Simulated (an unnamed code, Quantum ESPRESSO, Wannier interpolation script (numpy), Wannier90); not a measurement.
# Do two codes agree on the Hall response of MnAu?, part 2 of 2

The same cell of MnAu goes through two programs. Which numbers are robust?

unnamed code, and Quantum ESPRESSO with Wannier90; PBE, plane waves, spinors with spin–orbit coupling; Wannier interpolation.

So far. Step 4 (Sums over the zone): On the meshes from coarse to fine the spin Hall component z:xy at 300 K reads 107, 102 and 100 (hbar/e) S/cm. The last step changes it by about 2 %, so at the Fermi energy the sum has settled for this model. Step 5 (The state with spin–orbit coupling, Quantum ESPRESSO): The run ends ferromagnetic, in the typed pattern.

### 7. The interface to Wannier90

Level of this step: PBE plane-wave DFT on spinors with spin-orbit coupling, PseudoDojo norm-conserving fully relativistic potentials; Wannier functions (Quantum ESPRESSO).

Overlaps between neighbouring points give spreads and the position operator; the spin matrices serve the spin current.

Input file pw2wan.in:

```
&inputpp
  outdir = './tmp', prefix = 'w', seedname = 'w'
  write_mmn = .true., write_amn = .true., write_spn = .true., spn_formatted = .true.
/
```

Launch:

```bash
$ OMP_NUM_THREADS=1 mpirun -n 2 pw2wannier90.x -in pw2wan.in > pw2wannier90.out
```

Log:

```text
[excerpt: banner, timings and solver notes left out]
[banner, memory and clock lines left out]
     Reading nscf_save data
     ./tmp/w.save/
     IMPORTANT: XC functional enforced from input :
     Exchange-correlation= PBE
                           (   1   4   3   4   0   0   0)
     Any further DFT definition will be discarded
     Please, verify this is what you really want
     Reading collected, re-writing distributed wavefunctions
      Spin CASE ( non-collinear )
  Wannier mode is: standalone
  -----------------
  *** Reading nnkp
  -----------------
[...]
0.500000    0.500000    0.500000  1  1  1    1.000000
[... cut ...]
  *** Compute  A projections
  Number of local k points =       64
  AMN calculated
  ---------------
  *** Compute  M
  ---------------
  Number of local k points =       64
  MMN calculated
  ------------------
  *** Compute  Spin
  ------------------
  Number of local k points =       64
  SPIN calculated
  *** Orbital terms are not computed
  *** SHC terms are not computed
  ----------------
  *** Write bands
  ----------------
  *** Plot info is not printed
  *** Parity info is not printed
  ------------
  *** Stop pp
  ------------
     Internal routines:
     Internal routines:
```

### 8. Subspace and localisation

Wannier90 first disentangles the subspace, then fixes the gauge.

Input file w.win:

```
num_wann = 36
num_bands = 74
exclude_bands = 1-16
dis_win_max = 56.47
dis_froz_max = 20.54
dis_num_iter = 200
dis_conv_tol = 1e-7
dis_mix_ratio = 0.8
num_iter = 200
conv_tol = 1e-6
conv_window = 4
num_print_cycles = 50
guiding_centres = true
spinors = true
spn_formatted = true
write_u_matrices = true
begin projections
f=0.500000,0.500000,0.500000:s;p;d
f=0.000000,0.000000,0.000000:s;p;d
end projections
begin unit_cell_cart
ang
 3.20775807 0.00000000 0.00000000
 0.00000000 3.20775807 0.00000000
 0.00000000 0.00000000 3.20775807
end unit_cell_cart
begin atoms_frac
Mn 0.50000000 0.50000000 0.50000000
Au 0.00000000 0.00000000 0.00000000
end atoms_frac
mp_grid = 4 4 4
begin kpoints
 0.0000000000 0.0000000000 0.0000000000
 0.0000000000 0.0000000000 0.2500000000
 0.0000000000 0.0000000000 0.5000000000
 ... (the rest of the uniform mesh)
end kpoints
```

Launch:

```bash
$ OMP_NUM_THREADS=1 mpirun -n 2 wannier90.x w > wannier90.out
```

Log:

```text
[excerpt: banners, tables of k-points and intermediate centres left out]
                                    SYSTEM
                                    ------
                              Lattice Vectors (Ang)
                    a_1     3.207758   0.000000   0.000000
                    a_2     0.000000   3.207758   0.000000
                    a_3     0.000000   0.000000   3.207758
                   Unit Cell Volume:      33.00691  (Ang^3)
                        Reciprocal-Space Vectors (Ang^-1)
                    b_1     1.958747   0.000000   0.000000
[...]
 All done: wannier90 exiting
```

Read from the output:

* gauge-invariant spread: 25.17 Å²
* diagonal spread: 0.002550 Å²
* off-diagonal spread: 5.687 Å²
* total spread: 30.86 Å²

Interpolated by postw90 (geninterp) along a path through the zone, the model misses the run's bands near the Fermi energy by 26 meV r.m.s. (171 meV at most).

### 9. Sums over the zone

The same sums are made on Wannier90's model.

A script takes Wannier90's subspace and gauge as they are, with no iterations of its own, and reads the exact spin matrices. Pairs of states closer than 0.02 eV are damped in the spin and orbital sums (the key broadening serves the optics alone). Meshes are rounded to multiples of the Wannier mesh, and the results are averaged over the point group, which imposes its zeros and equalities. The key l_leaves_out drops the listed p shells from the orbital operator. Vectors are given as (σ_yz, σ_zx, σ_xy). The axis is that of the majority spin, which the programs print as a positive magnetization (up less down electrons); the magnetic moment of electrons points against their spin, so papers that count along it give the other sign.

Input file berry.in:

```
seed = w
model = wannier90
reduce_mesh = true
fermi_energy = 17.53857
temperature = 300
threads = 2
electrons = 18
moments = -0.000 -0.000 4.061  0.000 -0.000 0.132
meshes = 20 20 20  44 44 44  64 64 64
outer_window = 8.03 56.47
frozen_window = 8.03 20.54
l_leaves_out = 2 5  # p shells of the metals
broadening = 0.05
plane = -0.5 -0.5 -0.0  1 0 0  0 1 0
plane_points = 61
node_window = 0.2
node_mesh = 14
```

Launch:

```bash
$ python berry.py berry.in
```

Log:

```text
Wannier interpolation of Berry-phase quantities

 bands 74, functions 36, k-points 64 (4 4 4), neighbours 6
 states in the outer window: 65 to 73; frozen: 20 to 25
 subspace: Omega_I = 25.1696 A^2 [...]; least singular value of the projections 2.03e-01; [...]; share on the trial orbitals 0.9901
 total spread 30.8587 A^2
   n      centre (A)                     spread (A^2)
   1    0.9522    1.6009    1.5997     0.9293
   2    0.9035    1.6045    1.6059     0.9709
   3    1.6000    1.6022    2.2557     0.9299
   4    1.6020    1.6049    0.9033     0.9709
   5    2.2557    1.6060    1.6072     0.9294
   6    2.3043    1.6035    1.6022     0.9709
[...]
sums are averaged over 16 operations of the point group (8 with time reversal)
 Fermi level of the model for 18 electrons at 300 K: 17.5243 eV (-14 meV from the typed one)
 model ready after 6 s

 anomalous Hall conductivity at the Fermi level (S/cm)
   mesh            T = 0: yz          zx          xy    |  T: yz          zx          xy       seconds   points summed
   20   20   20          0.0         0.0      -211.0  |         0.0         0.0      -200.7       9.5      8000
   44   44   44          0.0         0.0      -374.5  |         0.0         0.0      -227.6       9.6      8064
   64   64   64          0.0         0.0      -236.4  |         0.0         0.0      -246.5      30.2     25920
 mesh 20 20 20: spin Hall z:xy x:yz y:zx     116.7     385.6     -86.7; orbital     720.2     799.4     765.6; Nernst   0.000   0.000  -1.276
 mesh 44 44 44: spin Hall z:xy x:yz y:zx      81.0     249.8    -138.8; orbital     726.4     787.6     756.4; Nernst   0.000   0.000   0.406
 mesh 64 64 64: spin Hall z:xy x:yz y:zx     107.9     225.4    -116.9; orbital     717.9     796.3     761.0; Nernst   0.000   0.000  -0.570
 largest part removed by the averaging on the shifted mesh 20 20 20 (noise of model and mesh): ahc 41, shc 97, ohc 21

 at the Fermi level, T = 300 K: states below 18.000, density of states 1.028 /eV a cell
 anomalous Nernst conductivity yz zx xy (A/(m K)):     0.000     0.000    -0.570
 plasma energies xx yy zz (eV):    6.886    6.886    6.972
 spin moment of the model (muB):    0.000    0.000    4.188
 orbital moment about the atoms (muB):   0.0000   0.0000   0.0329
 spin Hall conductivity ((hbar/e) S/cm); rows current, columns field
   x         0.0        0.0        0.0
             0.0        0.0      225.4
             0.0      116.9        0.0
   y         0.0        0.0     -225.4
             0.0        0.0        0.0
          -116.9        0.0        0.0
   z         0.0      107.9        0.0
          -107.9        0.0        0.0
             0.0        0.0        0.0
 orbital (atom-centred) Hall conductivity ((hbar/e) S/cm); rows current, columns field
   x         0.0        0.0        0.0
             0.0        0.0      796.3
             0.0     -761.0        0.0
   y         0.0        0.0     -796.3
             0.0        0.0        0.0
           761.0        0.0        0.0
   z         0.0      717.9        0.0
          -717.9        0.0        0.0
             0.0        0.0        0.0
[...]
curvature map on 61 x 61 points: largest |Omega| x y z (A^2)        0.5        0.5       72.5

 touching points of neighbouring bands within 0.2 eV: 12 found (4 s; the search isn't exhaustive)
    k (fractional)              lower band  E-EF (eV)  Chern number
   0.3339   0.3348   0.3527       18      -0.037 line or unresolved
   0.3412  -0.3257   0.3544       18      -0.037       +1
  -0.3449   0.3211   0.3550       18      -0.038       +1
   0.3753  -0.3747   0.2645       18      -0.068 line or unresolved
  -0.3814   0.3813   0.2489       18      -0.086 line or unresolved
   0.4015   0.4071   0.0000       19      -0.031 line or unresolved
   0.4072   0.4013   0.0000       19      -0.030 line or unresolved
   0.3808   0.3748  -0.2580       18      -0.074 line or unresolved
   0.3497   0.3144  -0.3565       18      -0.040       -1
   0.3586   0.1671   0.5000       18       0.040 line or unresolved
   0.1996   0.3342  -0.5000       18       0.128 line or unresolved
  -0.3952  -0.4086   0.0000       19      -0.005 line or unresolved

 done after 64 s
```

It took 65 s on 2 threads; peak memory 0.36 GiB.

The model follows the run's bands within 1.5 eV of the Fermi energy to 26 meV r.m.s. and 171 meV at worst, inside the 50 and 400 meV that were set as limits.

On the meshes from coarse to fine the Hall conductivity along the spin axis at 300 K reads -201, -228 and -246 S/cm. The last step changes it by about 8 %, in the same direction as the step before and not much less, so it is still drifting.

On the meshes from coarse to fine the spin Hall component z:xy at 300 K reads 117, 81 and 108 (hbar/e) S/cm. The last step changes it by about 25 %, so the sum is not converged.

### 10. The two chains compared

Potentials: norm-conserving in the unnamed code, norm-conserving in Quantum ESPRESSO (the same PseudoDojo files). Cutoffs 1040 and 1115.7 eV, self-consistent meshes 7×7×7 and 7×7×7, smearing 0.05 and 0.05 eV.

| quantity | unnamed code | Quantum ESPRESSO |
| --- | --- | --- |
| Hall conductivity along the spin axis (S/cm) | -223 | -246 |
| spin Hall conductivity ((hbar/e) S/cm) | 100 | 108 |
| miss along the path near the Fermi energy, r.m.s. (eV) | 0.02247 | 0.0263 |

The runs together. The anomalous Hall conductivity by shift of the Fermi energy, zero at the neutral filling:

| shift of the Fermi energy (eV) | unnamed code (S/cm) | Quantum ESPRESSO (S/cm) |
| --- | --- | --- |
| -1.50 | 240 | 168 |
| -1.35 | 471 | 531 |
| -1.20 | 320 | 442 |
| -1.05 | 0.8 | 48.2 |
| -0.95 | -34.9 | -23.1 |
| -0.80 | -209 | -196 |
| -0.65 | -262 | -269 |
| -0.50 | -352 | -340 |
| -0.35 | -414 | -420 |
| -0.20 | -339 | -469 |
| -0.05 | -232 | -277 |
| 0.00 | -223 | -246 |
| 0.05 | -196 | -204 |
| 0.20 | -96.5 | -116 |
| 0.35 | -308 | -288 |
| 0.50 | -268 | -235 |
| 0.65 | -307 | -318 |
| 0.80 | -394 | -404 |
| 0.95 | 35.5 | 5.6 |
| 1.05 | 213 | 402 |
| 1.20 | 169 | 201 |
| 1.35 | 295 | 210 |
| 1.50 | -52.5 | 66.8 |

### 11. By hand

The volume an atom is 16.50 Å³, and its cube root, d = 2.55 Å, serves as a length scale. One conductance quantum over that length gives (e²/h)/d = 3.874×10⁻⁵ S / 2.55×10⁻⁸ cm = 1519 S/cm. The computed -246 S/cm is -0.16 of that. For a sample with a resistivity of 50 μΩ cm (σ = 2×10⁴ S/cm, a value assumed for the example) the Hall angle would be -246/20000 = -1.2 %.

### 12. Results

| Quantity | Value |
| --- | --- |
| Hall conductivity along the spin axis, the unnamed code | -223 S/cm |
| Hall conductivity along the spin axis, Quantum ESPRESSO | -246 S/cm |
| spin Hall conductivity, the unnamed code | 100 (hbar/e) S/cm |
| spin Hall conductivity, Quantum ESPRESSO | 108 (hbar/e) S/cm |

What this shows: The Hall conductivities, -223 and -246, differ by 9.3 % of the larger, about the size of the last mesh step (19). The spin Hall conductivities, 100 and 108, differ by 7.4 % of the larger, which lies inside the last mesh step of the sums (27), so no difference between the programs is shown. In doubt for the unnamed code: the spin Hall value (on the coarsest mesh the averaging over the point group removed a part that isn't small against it). A shift of the Fermi energy by ±0.1 eV moves the largest component of the unnamed-code model between -303 and -134 S/cm, so doping, disorder or another functional can change it much. Leaving out the off-diagonal position elements (the tight-binding limit) moves the Hall vector by 7.6 %. In doubt for Quantum ESPRESSO: the spin Hall value (not converged in the mesh; on the coarsest mesh the averaging over the point group removed a part that isn't small against it). Over the scan the two curves (xy) lie furthest apart at a shift of 1.10 eV (211 against 457), which is 39 % of the larger curve's peak. Both models are summed by one script on like meshes, so this tests the states and the Wannier functions, not the sum. The spin operators differ too: projected for the unnamed code, exact for Quantum ESPRESSO. postw90, at 0 K, on coarse meshes and at the typed Fermi energy, gives a Hall vector of (-17, 12, -404) S/cm on 12×12×12 and a spin Hall component z:xy of 55.6 on 12×12×12; sums at 0 K on such meshes scatter widely, and this one lies far from the dense value. The self-consistent runs give net moments of 4.31 and 4.31 μB a cell. In the results only the spin Hall component with the spin along the moments is given; where spin–orbit splittings are small, it also hangs on the damping of close pairs (0.02 eV here). Only the intrinsic part is computed; wherever there are carriers, scattering adds side-jump and skew parts of either sign. The typed magnetic state was kept; it was not shown to be the lowest, and a real sample may order otherwise. The cell comes from a database of computed structures and need not be a phase that has been made.

[Logs and program files are shortened in this print: banners, set-up blocks, solver, clock and traceback lines can be left out without a mark of their own.]

[Logs are printed without paths, hosts, clocks, repeated set-up lines and the standing remarks that a program may print on its own settings, such as how far it seeks lower states.]

[Hosts, paths, dates, database ids (printed as entryN), source tags and the programs' standing remarks are cut or masked in the printed files.]

[Where a cell is said to come from a database of computed structures, the database is the Materials Project.]

[Lattice constants of own cells that a recipe calls measured were typed without a cited source.]

[This study's Quantum ESPRESSO runs used version 7.5.]
